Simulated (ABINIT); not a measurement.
# AlAs (F-43m): G0W0 in ABINIT against the wavefunction cutoff in GW, part 2 of 2

Wanted: the cheapest wavefunction cutoff in GW that holds the gap of AlAs (F-43m).

ABINIT 10.8.3; PBE and many-body steps on it, plane waves. Known limits of the many-body steps: not at the basis limit; exchange with frozen shells missing; no spin-orbit coupling; coarse k mesh.

So far. Step 2 (Screening, 4×4×4 mesh, 82 bands, screening to 163.3 eV): Local fields lower ε∞ by 11 %. On a Γ-centred mesh this coarse the value itself is usually too large, while a short band sum pulls it down. Step 5 (19 Ha): The gap on the mesh goes from 1.44 eV to 2.41 eV, a correction of +0.98 eV.

## (6) Screening, 4×4×4 mesh, 82 bands, screening to 163.3 eV

This step: RPA screening on PBE, plane waves, norm-conserving pseudopotentials.

Input file run.abi:

```
acell 3*1.0 Angstrom
rprim 
  -0.000000000000 2.830400000000 2.830400000000
  2.830400000000 0.000000000000 2.830400000000
  2.830400000000 2.830400000000 0.000000000000
ntypat 2
znucl 13 33
natom 2
typat 1 2
xred 
  0.000000000000 0.000000000000 0.000000000000
  0.250000000000 0.250000000000 0.250000000000
pp_dirpath "pseudos"
pseudos "Al.upf, As.upf"
ecut 38
ngkpt 4 4 4
nshiftk 1
shiftk 0 0 0
kptopt 1
chksymbreak 0
istwfk *1
occopt 1
irdwfk 1
optdriver 3
nband 82
ecuteps 6
inclvkb 2
awtr 1
symchi 1
ecutwfn 28.5
indata_prefix "in"
outdata_prefix "out"
tmpdata_prefix "tmp"
```

Started as:

```
$ OMP_NUM_THREADS=1 mpirun -n 8 abinit run.abi > log
```

Log:

```text
.Version 10.8.3 of ABINIT. v10.8.2 released Aug 2026.

 Symmetries : space group F-4 3 m (#216); Bravais cF (face-center cubic)
[... echo of the input left out ...]
== DATASET  1 ==================================================================
-   mpi_nproc: 8, omp_nthreads: 1 (-1 if OMP is not activated)

--- !DatasetInfo
iteration_state: {dtset: 1, }
dimensions: {natom: 2, nkpt: 8, mband: 82, nsppol: 1, nspinor: 1, nspden: 1, mpw: 2252, }
cutoff_energies: {ecut:  28.5, pawecutdg:  -1.0, }
[...]
--------------------------------------------------------------------------------
[... chi0 elements left out ...]
 For q-point:  0.000010 0.000020 0.000030
  dielectric constant =  14.2773
  dielectric constant without local fields =  16.0334

  Average fulfillment of the sum rule on Im[epsilon] for q-point    1 :     56.28  [%]
[... wings left out ...]
  q-point number  2        q = ( 0.250000, 0.000000, 0.000000) [r.l.u.]
--------------------------------------------------------------------------------
[... chi0 elements left out ...]
  Average fulfillment of the sum rule on Im[epsilon] for q-point    2 :     65.75  [%]

 [... 6 further q-points ...]
```

It took 4.7 s on 8 MPI ranks of AMD EPYC 9R45, shared host; peak memory 1.1 GiB.

Numbers from this step:

- ε∞ with local fields, on this mesh, along the program's q direction: 14.28
- the same without local fields: 16.03
- plasma frequency: 23.39 eV
- plane waves in the screening matrix: 181

## (7) 28.5 Ha

This step: G0W0 on PBE, plane waves, norm-conserving pseudopotentials.

run.abi, as its differences from that of step 6:

```diff
@@ -23,8 +23,17 @@
 irdwfk 1
-optdriver 3
+optdriver 4
 nband 82
+gwcalctyp 0
+ecutsigx 28.5
+symsigma 1
+nkptgw 2
+kptgw 
+  0.0000000000 0.0000000000 0.0000000000
+  0.5000000000 0.5000000000 0.0000000000
+bdgw 
+  7 13
+  8 11
 ecuteps 6
-inclvkb 2
-awtr 1
-symchi 1
+irdscr 1
+ppmodel 1
 ecutwfn 28.5
```

Log:

```text
.Version 10.8.3 of ABINIT. v10.8.2 released Aug 2026.

 Symmetries : space group F-4 3 m (#216); Bravais cF (face-center cubic)
[... echo of the input left out ...]
== DATASET  1 ==================================================================
-   mpi_nproc: 8, omp_nthreads: 1 (-1 if OMP is not activated)

--- !DatasetInfo
iteration_state: {dtset: 1, }
dimensions: {natom: 2, nkpt: 8, mband: 82, nsppol: 1, nspinor: 1, nspden: 1, mpw: 2252, }
cutoff_energies: {ecut:  28.5, pawecutdg:  -1.0, }
[...]
Band     E0 <VxcDFT>   SigX SigC(E0)      Z dSigC/dE  Sig(E)    E-E0       E
[...]
10   5.009  -8.298  -4.575  -3.705   0.801  -0.248  -8.283   0.015   5.023
       11   5.873  -8.960  -5.063  -3.720   0.798  -0.253  -8.819   0.141   6.014

== END DATASET(S) ==============================================================
================================================================================

 -outvars: echo values of variables after computation  --------
           etotal      0.0000000000E+00
            nband          82
             nkpt           8
          spgroup         216
 [... the other variables as echoed above ...]

 Calculation completed.
```

Run time: 3.1 s. Hardware: 8 MPI ranks; peak memory 0.84 GiB; 23 s of CPU time.

Numbers from this step:

```yaml
g0w0_gap_on_the_points_computed: 2.405 eV
starting_gap_on_the_mesh: 1.436 eV
k_of_the_valence_top: 0, 0, 0
k_of_the_conduction_bottom: 0.5, 0.5, 0
least_direct_g0w0_gap_on_the_computed_points: 3.075 eV
```

Against the run before, the gap moves by −0.008 eV.

## (8) Screening, 4×4×4 mesh, 82 bands, screening to 163.3 eV

This step: RPA screening on PBE, plane waves, norm-conserving pseudopotentials.

run.abi, as its differences from that of step 7:

```diff
@@ -23,18 +23,8 @@
 irdwfk 1
-optdriver 4
+optdriver 3
 nband 82
-gwcalctyp 0
-ecutsigx 28.5
-symsigma 1
-nkptgw 2
-kptgw 
-  0.0000000000 0.0000000000 0.0000000000
-  0.5000000000 0.5000000000 0.0000000000
-bdgw 
-  7 13
-  8 11
 ecuteps 6
-irdscr 1
-ppmodel 1
-ecutwfn 28.5
+inclvkb 2
+awtr 1
+symchi 1
 indata_prefix "in"
```

Log:

```text
.Version 10.8.3 of ABINIT. v10.8.2 released Aug 2026.

 Symmetries : space group F-4 3 m (#216); Bravais cF (face-center cubic)
[... echo of the input left out ...]
== DATASET  1 ==================================================================
-   mpi_nproc: 8, omp_nthreads: 1 (-1 if OMP is not activated)

--- !DatasetInfo
iteration_state: {dtset: 1, }
dimensions: {natom: 2, nkpt: 8, mband: 82, nsppol: 1, nspinor: 1, nspden: 1, mpw: 3479, }
cutoff_energies: {ecut:  38.0, pawecutdg:  -1.0, }
[...]
--------------------------------------------------------------------------------
[... chi0 elements left out ...]
 For q-point:  0.000010 0.000020 0.000030
  dielectric constant =  14.2542
  dielectric constant without local fields =  16.0048

  Average fulfillment of the sum rule on Im[epsilon] for q-point    1 :     56.35  [%]
[... wings left out ...]
  q-point number  2        q = ( 0.250000, 0.000000, 0.000000) [r.l.u.]
--------------------------------------------------------------------------------
[... chi0 elements left out ...]
  Average fulfillment of the sum rule on Im[epsilon] for q-point    2 :     65.79  [%]

 [... 6 further q-points ...]
```

It took 5.2 s on 8 MPI ranks; peak memory 1.3 GiB.

This step gave:

```
ε∞ with local fields, on this mesh, along the program's q direction : 14.25
the same without local fields                                       : 16.00
plasma frequency                                                    : 23.39 eV
plane waves in the screening matrix                                 : 181
```

## (9) 38 Ha

This step: G0W0 on PBE, plane waves, norm-conserving pseudopotentials.

run.abi, as its differences from that of step 8:

```diff
@@ -23,8 +23,17 @@
 irdwfk 1
-optdriver 3
+optdriver 4
 nband 82
+gwcalctyp 0
+ecutsigx 38
+symsigma 1
+nkptgw 2
+kptgw 
+  0.0000000000 0.0000000000 0.0000000000
+  0.5000000000 0.5000000000 0.0000000000
+bdgw 
+  7 13
+  8 11
 ecuteps 6
-inclvkb 2
-awtr 1
-symchi 1
+irdscr 1
+ppmodel 1
 indata_prefix "in"
```

Log:

```text
.Version 10.8.3 of ABINIT. v10.8.2 released Aug 2026.

 Symmetries : space group F-4 3 m (#216); Bravais cF (face-center cubic)
[... echo of the input left out ...]
== DATASET  1 ==================================================================
-   mpi_nproc: 8, omp_nthreads: 1 (-1 if OMP is not activated)

--- !DatasetInfo
iteration_state: {dtset: 1, }
dimensions: {natom: 2, nkpt: 8, mband: 82, nsppol: 1, nspinor: 1, nspden: 1, mpw: 3479, }
cutoff_energies: {ecut:  38.0, pawecutdg:  -1.0, }
[...]
Band     E0 <VxcDFT>   SigX SigC(E0)      Z dSigC/dE  Sig(E)    E-E0       E
[...]
10   5.009  -8.299  -4.581  -3.705   0.801  -0.248  -8.289   0.010   5.019
       11   5.873  -8.962  -5.073  -3.721   0.798  -0.253  -8.828   0.134   6.008

== END DATASET(S) ==============================================================
================================================================================

 -outvars: echo values of variables after computation  --------
           etotal      0.0000000000E+00
            nband          82
             nkpt           8
          spgroup         216
 [... the other variables as echoed above ...]

 Calculation completed.
```

Wall time 3.3 s (8 MPI ranks); peak memory 1.3 GiB.

This step gave:

- G0W0 gap on the points computed: 2.404 eV
- starting gap on the mesh: 1.436 eV
- k of the valence top: 0, 0, 0
- k of the conduction bottom: 0.5, 0.5, 0
- least direct G0W0 gap on the computed points: 3.079 eV

Against the run before, the gap moves by −0.001 eV.

## (10) Side by side

Times are wall times on 8 MPI ranks of AMD EPYC 9R45, shared host, good to a factor of about two. A run's time includes the screening step that it read.

```csv
run,mesh,bands,screening cutoff (eV),DFT gap (eV),gap on the mesh (eV),direct (eV),ε∞ used,time
11.4 Ha,4×4×4,82,163.3,1.436,2.291,3.134,14.31,5.4 s
19 Ha,4×4×4,82,163.3,1.436,2.413,3.082,14.43,6.9 s
28.5 Ha,4×4×4,82,163.3,1.436,2.405,3.075,14.28,7.7 s
38 Ha,4×4×4,82,163.3,1.436,2.404,3.079,14.25,8.6 s
```

## (11) Results

```yaml
11p4_ha: 2.291 eV
19_ha: 2.413 eV
28p5_ha: 2.405 eV
38_ha: 2.404 eV
known_limits: not at the basis limit; exchange with frozen shells missing; no spin-orbit coupling; coarse k mesh
```

The setting moved: wavefunction cutoff in GW. From 11.4 Ha to 38 Ha the gap moves by +0.11 eV. It holds to 0.03 eV from 19 Ha on. Bands and screening cutoff are coupled, so a series along one setting does not show full convergence. The exchange cutoff follows the wavefunction cutoff here. Bands and cutoff are finite, so the gap is not at the basis limit. The miss can reach some tenths of an eV and take either sign; the mesh is an error of its own. In the G0W0 runs levels were corrected at 2 k points alone, so a gap called «on the mesh» is the least over those, and an edge elsewhere would be missed. The 4×4×4 mesh is coarse for this cell, which bears on the long-range parts of exchange and screening. The norm-conserving file of at least one element keeps a d shell over frozen s and p shells of the same row. Exchange with those shells is missing from the self-energy, an error of 0.3 to 0.9 eV in cases checked, whose sign depends on which edge lies on those atoms. The many-body steps are scalar-relativistic: spin-orbit coupling is not in them.

[Paths, hosts, dates, memory and timing lines, banners, echoed tables and standing remarks are left out of the program output.]

[Logs are printed without paths, hosts, clocks, repeated set-up lines and the standing remarks that a program may print on its own settings, such as how far it seeks lower states.]

[Runs of the session that timed out or met a known fault of the program may be left out.]

[Hosts, paths, dates, database ids (printed as entryN), source tags and the programs' standing remarks are cut or masked in the printed files.]

[G0W0 gaps are taken among the corrected bands and points alone; a level outside them can change the order at an edge.]

[Where the unnamed code stands beside ABINIT at settings called matched, ABINIT's density can come from a denser mesh and the files from another edition; pairs whose starting gaps differed by over 0.03 eV were left out, so agreement reads better than it is.]
